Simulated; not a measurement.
# Bands, cutoff and cost in G0W0 for AlH3 (R-3c)

Wanted: a G0W0 gap for AlH3 (R-3c) that is converged in bands and cutoff, or an estimate of the limit.

Method: G0W0 on PBE, plane waves, PAW.

This is a report of a sequence of runs, with most program output left out.

## (1) Starting point

It takes space group R-3c (No. 167, trigonal). Conventional cell: a = 4.449 Å, b = 4.449 Å, c = 11.804 Å, α = 90.00°, β = 90.00°, γ = 120.00°. Nearest to Al lie 6 H at 1.72 Å. Nearest to H lie 2 Al at 1.72 Å. Farther neighbours are not listed.

As a file:

```cif
data_structure
_symmetry_space_group_name_H-M 'P 1'
_symmetry_Int_Tables_number 1
_cell_length_a 4.6989
_cell_length_b 4.6989
_cell_length_c 4.6989
_cell_angle_alpha 56.516
_cell_angle_beta 56.516
_cell_angle_gamma 56.516
_cell_volume 67.45
loop_
_atom_site_label
_atom_site_type_symbol
_atom_site_fract_x
_atom_site_fract_y
_atom_site_fract_z
_atom_site_occupancy
Al1 Al 0.00000 0.00000 0.00000 1
Al2 Al 0.50000 0.50000 0.50000 1
H3 H 0.87800 0.62200 0.25000 1
H4 H 0.25000 0.87800 0.62200 1
H5 H 0.62200 0.25000 0.87800 1
H6 H 0.12200 0.37800 0.75000 1
H7 H 0.75000 0.12200 0.37800 1
H8 H 0.37800 0.75000 0.12200 1
```

The cell and positions come from the Crystallography Open Database and are kept as given unless a step says otherwise. The default PAW set here is soft_2. Its files were made with PBE.

## (2) 153 empty bands, screening to 100 eV

Now the one-shot GW correction: screening in the RPA, then the self-energy of the levels asked for.

File input.yaml:

```yaml
crystal:
  lattice:
    - [2.22465, 1.2844022764, 3.9345666667]
    - [-2.22465, 1.2844022764, 3.9345666667]
    - [0.0, -2.5688045527, 3.9345666667]
  atoms:
    - { symbol: Al, position: [0.0, 0.0, 0.0] }
    - { symbol: Al, position: [0.5, 0.5, 0.5] }
    - { symbol: H, position: [0.878, 0.622, 0.25] }
    - { symbol: H, position: [0.25, 0.878, 0.622] }
    - { symbol: H, position: [0.622, 0.25, 0.878] }
    - { symbol: H, position: [0.122, 0.378, 0.75] }
    - { symbol: H, position: [0.75, 0.122, 0.378] }
    - { symbol: H, position: [0.378, 0.75, 0.122] }
kpoints:
  mp_grid: { grid: [4, 4, 4] }
hamiltonian:
  xc: pbe
scf:
  occupations: { method: fixed }
gw:
  n_empty_bands: 153
  ecut_chi: 100.0
  qp_bands: [v2, c2]
  qp_kpoints: band_edges
  screening: { model: contour_deformation }
```

Launch:

```sh
$ dft run input.yaml --threads 3 --pin off --max-ram 64512MiB --backend cuda --events-out ev --progress --plain --runs-dir out --devices 1 --max-vram 24GiB  # rebuilt from the run's record
```

It took 3.7 s on 1 × NVIDIA H100 80GB HBM3 (shared by 3 runs) with 3 threads of AMD EPYC 7R13 (Zen 3), shared host; peak memory 1.1 GiB.

This step gave:

| Item | Value |
| --- | --- |
| bands summed | 159 |
| RPA ε∞ on this mesh (eigenvalues) | 4.089, 4.089, 4.295 |
| plane waves in the screening matrix | 157 |
| q-points in the mesh | 64 |
| G0W0 gap on the mesh | 4.333 eV |
| k of the valence top | 0, 0.25, 0.25 |
| k of the conduction bottom | 0, 0, 0 |
| starting gap on the mesh | 2.305 eV |
| Z at the valence top | 0.7767 |
| Z at the conduction bottom | 0.8043 |
| least direct G0W0 gap on the computed points | 4.422 eV |

The gap on the mesh goes from 2.30 eV to 4.33 eV, a correction of +2.03 eV. Between the two edge states, bare exchange in place of the xc potential would open the gap by 7.78 eV, and correlation takes back 5.75 eV.

## (3) 433 empty bands, screening to 200 eV

Bands and screening cutoff are moved together, since each hides the error of the other.

Edit input.yaml of step 2 so:

```diff
@@ -21,4 +21,4 @@
 gw:
-  n_empty_bands: 153
-  ecut_chi: 100.0
+  n_empty_bands: 433
+  ecut_chi: 200.0
   qp_bands: [v2, c2]
```

The job ended after 14 s (1 × NVIDIA H100 80GB HBM3 (shared by 3 runs) with 3 threads; peak memory 1.6 GiB).

Numbers from this step:

```
bands summed                                 : 439
RPA ε∞ on this mesh (eigenvalues)            : 4.088, 4.088, 4.293
plane waves in the screening matrix          : 429
q-points in the mesh                         : 64
G0W0 gap on the mesh                         : 4.449 eV
k of the valence top                         : 0, -0.5, -0.5
k of the conduction bottom                   : 0, 0, 0
starting gap on the mesh                     : 2.305 eV
Z at the valence top                         : 0.7762
Z at the conduction bottom                   : 0.8040
least direct G0W0 gap on the computed points : 4.546 eV
```

Against the run with 4×4×4 mesh, 153 empty bands, screening to 100 eV, the gap moves by +0.12 eV.

## (4) Changing the frequency model: 4×4×4 mesh, 433 empty bands, screening to 200 eV, plasmon pole

A plasmon pole stands in for the full frequency dependence of the screening; this run shows what that costs in accuracy.

Edit input.yaml of step 3 so:

```diff
@@ -25,2 +25,2 @@
   qp_kpoints: band_edges
-  screening: { model: contour_deformation }
+  screening: { model: godby_needs }
```

Wall time 15 s (1 × NVIDIA H100 80GB HBM3 (shared by 3 runs) with 3 threads); peak memory 2.3 GiB.

Numbers from this step:

```
bands summed                                 : 439
plasmon-pole fit frequency                   : 15.66 eV
RPA ε∞ on this mesh (eigenvalues)            : 4.088, 4.088, 4.293
plane waves in the screening matrix          : 429
G0W0 gap on the mesh                         : 4.435 eV
k of the valence top                         : 0, -0.5, -0.5
k of the conduction bottom                   : 0, 0, 0
starting gap on the mesh                     : 2.305 eV
least direct G0W0 gap on the computed points : 4.530 eV
```

Against the run with 4×4×4 mesh, 433 empty bands, screening to 200 eV, the gap moves by −0.013 eV.

## (5) Convergence and cost

Times are wall times on 1 × NVIDIA H100 80GB HBM3 (shared by 3 runs) with 3 threads of AMD EPYC 7R13 (Zen 3), shared host, good to a factor of about two.

| mesh | files | frequency | bands summed | cutoff (eV) | start (eV) | G0W0 (eV) | time | host memory (GiB) |
| --- | --- | --- | --- | --- | --- | --- | --- | --- |
| 4×4×4 | default PAW | contour deformation | 159 | 100 | 2.305 | 4.333 | 3.7 s | 1.1 |
| 4×4×4 | default PAW | contour deformation | 439 | 200 | 2.305 | 4.449 | 14 s | 1.6 |
| 4×4×4 | default PAW | plasmon pole | 439 | 200 | 2.305 | 4.435 | 15 s | 2.3 |

How the two edges are built up, in eV (the quasiparticle level is the starting level plus Σx plus Σc less Vxc):

| run | edge | start | Σx | Σc | Vxc | Z | QP |
| --- | --- | --- | --- | --- | --- | --- | --- |
| 159 bands | valence top | 1.08 | -15.42 | 2.24 | -11.97 | 0.78 | -0.12 |
| 159 bands | conduction bottom | 3.39 | -8.11 | -3.51 | -12.44 | 0.80 | 4.21 |
| 439 bands | valence top | 1.06 | -15.04 | 1.96 | -11.68 | 0.78 | -0.33 |
| 439 bands | conduction bottom | 3.39 | -8.11 | -3.60 | -12.44 | 0.80 | 4.12 |

 Where G0W0 reorders the edges (439 bands), the two states listed lie further apart at the start than the starting gap.

## (6) What came out

| Item | Value |
| --- | --- |
| 159 bands, 100 eV | 4.333 eV |
| 439 bands, 200 eV | 4.449 eV |
| mesh and start | 4×4×4, PBE |

In words: From 159 to 439 bands the gap moves by +0.12 eV while the time grows 3.7-fold. The states at the edges change along the series or lie close to crossing, so no limit is drawn from it. The plasmon-pole model gives −0.01 eV against contour deformation, 1 % of the correction, and saved no time in this program.

[Paths, hosts, dates, memory and timing lines, banners, echoed tables and standing remarks are left out of the program output.]

[Logs are printed without paths, hosts, clocks, repeated set-up lines and the standing remarks that a program may print on its own settings, such as how far it seeks lower states.]

[Runs of the session that timed out or met a known fault of the program may be left out.]

[Cells called generated may have been cut or substituted from an entry of the Crystallography Open Database or the Materials Project.]

[Hosts, paths, dates, database ids (printed as entryN), source tags and the programs' standing remarks are cut or masked in the printed files.]
